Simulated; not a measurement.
# Li2HfN2 (P-3m1): what size, symmetry and threads cost in G0W0, part 2 of 2

How does the cost of G0W0 grow with the cell? The test case is Li2HfN2 (P-3m1).

G0W0 on LDA, plane waves, PAW. Known limits of the many-body steps: not at the basis limit; no spin-orbit coupling; coarse k mesh.

So far. Step 7 (8 threads, 6×6×2 mesh): Against the run with 6×6×2 mesh, 51 empty bands, screening to 60 eV, the gap moves by +0.000 eV. Step 8 (10 atoms (2×1×1 cells), 3×6×2 mesh): The gap on the mesh goes from 1.76 eV to 2.61 eV, a correction of +0.85 eV. Between the two edge states, bare exchange in place of the xc potential would open the gap by 7.92 eV, and correlation takes back 7.06 eV.

### 9. 20 atoms (2×2×1 cells), 3×3×2 mesh

Input file input.yaml:

```yaml
crystal:
  lattice:
    - [6.4742419066, 0.0, 0.0]
    - [-3.2371209534, 5.6068579614, 0.0]
    - [0.0, 0.0, 5.42359518]
  atoms:
    - { symbol: Li, position: [0.333333335, 0.166666665, 0.38278857] }
    - { symbol: Li, position: [0.166666665, 0.333333335, 0.61721143] }
    - { symbol: Hf, position: [0.0, 0.0, 0.0] }
    - { symbol: "N", position: [0.333333335, 0.166666665, 0.77938486] }
    - { symbol: "N", position: [0.166666665, 0.333333335, 0.22061514] }
    - { symbol: Li, position: [0.333333335, 0.666666665, 0.38278857] }
    - { symbol: Li, position: [0.166666665, 0.833333335, 0.61721143] }
    - { symbol: Hf, position: [0.0, 0.5, 0.0] }
    - { symbol: "N", position: [0.333333335, 0.666666665, 0.77938486] }
    - { symbol: "N", position: [0.166666665, 0.833333335, 0.22061514] }
    - { symbol: Li, position: [0.833333335, 0.166666665, 0.38278857] }
    - { symbol: Li, position: [0.666666665, 0.333333335, 0.61721143] }
    - { symbol: Hf, position: [0.5, 0.0, 0.0] }
    - { symbol: "N", position: [0.833333335, 0.166666665, 0.77938486] }
    - { symbol: "N", position: [0.666666665, 0.333333335, 0.22061514] }
    - { symbol: Li, position: [0.833333335, 0.666666665, 0.38278857] }
    - { symbol: Li, position: [0.666666665, 0.833333335, 0.61721143] }
    - { symbol: Hf, position: [0.5, 0.5, 0.0] }
    - { symbol: "N", position: [0.833333335, 0.666666665, 0.77938486] }
    - { symbol: "N", position: [0.666666665, 0.833333335, 0.22061514] }
kpoints:
  mp_grid: { grid: [3, 3, 2] }
hamiltonian:
  xc: lda
scf:
  occupations: { method: fixed }
gw:
  n_empty_bands: 204
  ecut_chi: 60.0
  qp_bands: [v1, c1]
  qp_kpoints: band_edges
  screening: { model: contour_deformation }
```

On the command line:

```console
dft run input.yaml --threads 16 --pin off --max-ram 36864MiB --backend cpu --events-out ev --progress --plain --runs-dir out
```

Numbers of over 12 decimals in the logs are rounded to 6 here.

The log of the run:

```text
[...]
Crystal: 20 atoms, lattice volume = 196.877 Å³
Basis set: ecut = 420 eV, 3835 PW (Γ)
Bands: 104, of which v1, the nominal top of the filled ones, is band 84 counted from 1 (83 counted from 0)
Symmetry: 48 space group operations
[...]
k-points: 6 of 18
[...]
1    84     11.8762   -21.3630     3.2788   -18.3161  0.7592    12.1074    12.1081  root
     1    85     13.8361   -10.5294    -3.8159   -15.4668  0.7928    14.9750    14.9574  root
     2    84     11.7715   -21.1729     3.3806   -17.9987  0.7553    11.9774    11.9780  root
     2    85     14.3426   -11.0883    -3.8492   -16.1029  0.7872    15.5289    15.5080  root
     3    84     11.3340   -20.7803     3.2084   -17.7603  0.7579    11.5219    11.5224  root
     3    85     14.0481   -10.3322    -3.8487   -15.2757  0.7943    15.1599    15.1429  root
[key lines of the parts left out:]
SCF converged after 7 iterations
Free energy (F): -66538.310864 eV
Fermi energy:    12.079228 eV
```

It took 14 s on 16 threads of Arm Neoverse V2, shared host; peak memory 1.8 GiB.

This step gave:

```yaml
bands_summed: 288
rpa_eps_infinity_on_this_mesh_eigenvalues: 5.107, 9.071, 9.071
plane_waves_in_the_screening_matrix: 193
g0w0_gap_on_the_mesh: 2.611 eV
k_of_the_valence_top: 0, 0, 0
k_of_the_conduction_bottom: 0, 0, -0.5
starting_gap_on_the_mesh: 1.757 eV
least_direct_g0w0_gap_on_the_computed_points: 2.819 eV
```

The gap on the mesh goes from 1.76 eV to 2.61 eV, a correction of +0.85 eV. Between the two edge states, bare exchange in place of the xc potential would open the gap by 7.92 eV, and correlation takes back 7.06 eV.

### 10. 40 atoms (2×2×2 cells), 3×3×1 mesh

Input file input.yaml:

```yaml
crystal:
  lattice:
    - [6.4742419066, 0.0, 0.0]
    - [-3.2371209534, 5.6068579614, 0.0]
    - [0.0, 0.0, 10.84719036]
  atoms:
    - { symbol: Li, position: [0.333333335, 0.166666665, 0.191394285] }
    - { symbol: Li, position: [0.166666665, 0.333333335, 0.308605715] }
    - { symbol: Hf, position: [0.0, 0.0, 0.0] }
    - { symbol: "N", position: [0.333333335, 0.166666665, 0.38969243] }
    - { symbol: "N", position: [0.166666665, 0.333333335, 0.11030757] }
    - { symbol: Li, position: [0.333333335, 0.166666665, 0.691394285] }
    - { symbol: Li, position: [0.166666665, 0.333333335, 0.808605715] }
    - { symbol: Hf, position: [0.0, 0.0, 0.5] }
    - { symbol: "N", position: [0.333333335, 0.166666665, 0.88969243] }
    - { symbol: "N", position: [0.166666665, 0.333333335, 0.61030757] }
    - { symbol: Li, position: [0.333333335, 0.666666665, 0.191394285] }
    - { symbol: Li, position: [0.166666665, 0.833333335, 0.308605715] }
    - { symbol: Hf, position: [0.0, 0.5, 0.0] }
    - { symbol: "N", position: [0.333333335, 0.666666665, 0.38969243] }
    - { symbol: "N", position: [0.166666665, 0.833333335, 0.11030757] }
    - { symbol: Li, position: [0.333333335, 0.666666665, 0.691394285] }
    - { symbol: Li, position: [0.166666665, 0.833333335, 0.808605715] }
    - { symbol: Hf, position: [0.0, 0.5, 0.5] }
    - { symbol: "N", position: [0.333333335, 0.666666665, 0.88969243] }
    - { symbol: "N", position: [0.166666665, 0.833333335, 0.61030757] }
    - { symbol: Li, position: [0.833333335, 0.166666665, 0.191394285] }
    - { symbol: Li, position: [0.666666665, 0.333333335, 0.308605715] }
    - { symbol: Hf, position: [0.5, 0.0, 0.0] }
    - { symbol: "N", position: [0.833333335, 0.166666665, 0.38969243] }
    - { symbol: "N", position: [0.666666665, 0.333333335, 0.11030757] }
    - { symbol: Li, position: [0.833333335, 0.166666665, 0.691394285] }
    - { symbol: Li, position: [0.666666665, 0.333333335, 0.808605715] }
    - { symbol: Hf, position: [0.5, 0.0, 0.5] }
    - { symbol: "N", position: [0.833333335, 0.166666665, 0.88969243] }
    - { symbol: "N", position: [0.666666665, 0.333333335, 0.61030757] }
    - { symbol: Li, position: [0.833333335, 0.666666665, 0.191394285] }
    - { symbol: Li, position: [0.666666665, 0.833333335, 0.308605715] }
    - { symbol: Hf, position: [0.5, 0.5, 0.0] }
    - { symbol: "N", position: [0.833333335, 0.666666665, 0.38969243] }
    - { symbol: "N", position: [0.666666665, 0.833333335, 0.11030757] }
    - { symbol: Li, position: [0.833333335, 0.666666665, 0.691394285] }
    - { symbol: Li, position: [0.666666665, 0.833333335, 0.808605715] }
    - { symbol: Hf, position: [0.5, 0.5, 0.5] }
    - { symbol: "N", position: [0.833333335, 0.666666665, 0.88969243] }
    - { symbol: "N", position: [0.666666665, 0.833333335, 0.61030757] }
kpoints:
  mp_grid: { grid: [3, 3, 1] }
hamiltonian:
  xc: lda
scf:
  occupations: { method: fixed }
gw:
  n_empty_bands: 408
  ecut_chi: 60.0
  qp_bands: [v1, c1]
  qp_kpoints: band_edges
  screening: { model: contour_deformation }
```

The log of the run:

```text
[...]
Crystal: 40 atoms, lattice volume = 393.755 Å³
Basis set: ecut = 420 eV, 7669 PW (Γ)
Bands: 208, of which v1, the nominal top of the filled ones, is band 168 counted from 1 (167 counted from 0)
Symmetry: 96 space group operations
[...]
k-points: 3 of 9
[...]
k-point 2: bands = [... 164 lower, 11.1243, 11.5057, 11.5057, 11.5057, 15.1092, 15.1092, 15.1092, 15.3774, ... 36 higher]
[...]
0   168     12.0792   -21.6325     3.2456   -18.6541  0.7604    12.3455    12.3464  root
     0   169     13.8361   -10.5295    -3.8160   -15.4668  0.7928    14.9751    14.9574  root
     1   168     11.7715   -21.1729     3.3806   -17.9987  0.7553    11.9773    11.9780  root
     1   169     14.0481   -10.3322    -3.8488   -15.2758  0.7943    15.1600    15.1429  root
[key lines of the parts left out:]
SCF converged after 8 iterations
Free energy (F): -133076.621729 eV
Fermi energy:    12.079200 eV
```

It took 39 s on 16 threads; peak memory 3.6 GiB.

Numbers from this step:

```yaml
bands_summed: 576
rpa_eps_infinity_on_this_mesh_eigenvalues: 5.107, 9.071, 9.071
plane_waves_in_the_screening_matrix: 391
g0w0_gap_on_the_mesh: 2.611 eV
k_of_the_valence_top: 0, 0, 0
k_of_the_conduction_bottom: 0, 0, 0
starting_gap_on_the_mesh: 1.757 eV
least_direct_g0w0_gap_on_the_computed_points: 2.611 eV
```

The gap on the mesh goes from 1.76 eV to 2.61 eV, a correction of +0.85 eV. Between the two edge states, bare exchange in place of the xc potential would open the gap by 7.92 eV, and correlation takes back 7.06 eV.

### 11. The runs together

A supercell on the folded mesh samples the same points as the primitive cell, so the gap should stay. Times are wall times on shared hardware, named with each run.

| run | mesh | irreducible k | bands | screening plane waves | threads | gap (eV) | time | CPU time | host memory (GiB) |
| --- | --- | --- | --- | --- | --- | --- | --- | --- | --- |
| 5 atoms (1×1×1 cells) | 6×6×2 | 14 | 72 | 43 | 16 | 2.611 | 3 s | 28 s | 0.46 |
| no symmetry | 6×6×2 | 40 | 72 | 43 | 16 | 2.611 | 14 s | 2.4 min | 0.71 |
| 1 thread | 6×6×2 | 14 | 72 | 43 | 1 | 2.611 | 18 s | 18 s | 0.31 |
| 2 threads | 6×6×2 | 14 | 72 | 43 | 2 | 2.611 | 9.6 s | 18 s | 0.31 |
| 4 threads | 6×6×2 | 14 | 72 | 43 | 4 | 2.611 | 5.9 s | 19 s | 0.33 |
| 8 threads | 6×6×2 | 14 | 72 | 43 | 8 | 2.611 | 3.9 s | 22 s | 0.38 |
| 10 atoms (2×1×1 cells) | 3×6×2 | 16 | 144 | 93 | 16 | 2.611 | 13 s | 2.3 min | 1.2 |
| 20 atoms (2×2×1 cells) | 3×3×2 | 6 | 288 | 193 | 16 | 2.611 | 14 s | 3.1 min | 1.8 |
| 40 atoms (2×2×2 cells) | 3×3×1 | 3 | 576 | 391 | 16 | 2.611 | 39 s | 8.4 min | 3.6 |

### 12. Results

```
5 atoms (1×1×1 cells)  : 3 s, gap 2.61 eV
no symmetry            : 14 s, gap 2.61 eV
1 thread               : 18 s, gap 2.61 eV
2 threads              : 9.6 s, gap 2.61 eV
4 threads              : 5.9 s, gap 2.61 eV
8 threads              : 3.9 s, gap 2.61 eV
10 atoms (2×1×1 cells) : 13 s, gap 2.61 eV
20 atoms (2×2×1 cells) : 14 s, gap 2.61 eV
40 atoms (2×2×2 cells) : 39 s, gap 2.61 eV
```

What this shows: From 5 to 40 atoms the gap stays within 0.001 eV, while the time grows 13-fold. Over the last step it grows as about the power 1.4 of the size; fewer k points offset part of the fourth-power cost of the screening. Without symmetry the mesh holds 40 points in place of 14, the run takes 4.7 times as long and the gap changes by +0.000 eV. Going from 1 to 16 threads speeds the run 5.8-fold, an efficiency of about 36 %. The host was shared, so single times are good to a factor of about two.

[Paths, hosts, dates, memory and timing lines, banners, echoed tables and standing remarks are left out of the program output.]

[Logs are printed without paths, hosts, clocks, repeated set-up lines and the standing remarks that a program may print on its own settings, such as how far it seeks lower states.]

[Runs of the session that timed out or met a known fault of the program may be left out.]

[Cells called generated may have been cut or substituted from an entry of the Crystallography Open Database or the Materials Project.]

[Hosts, paths, dates, database ids (printed as entryN), source tags and the programs' standing remarks are cut or masked in the printed files.]
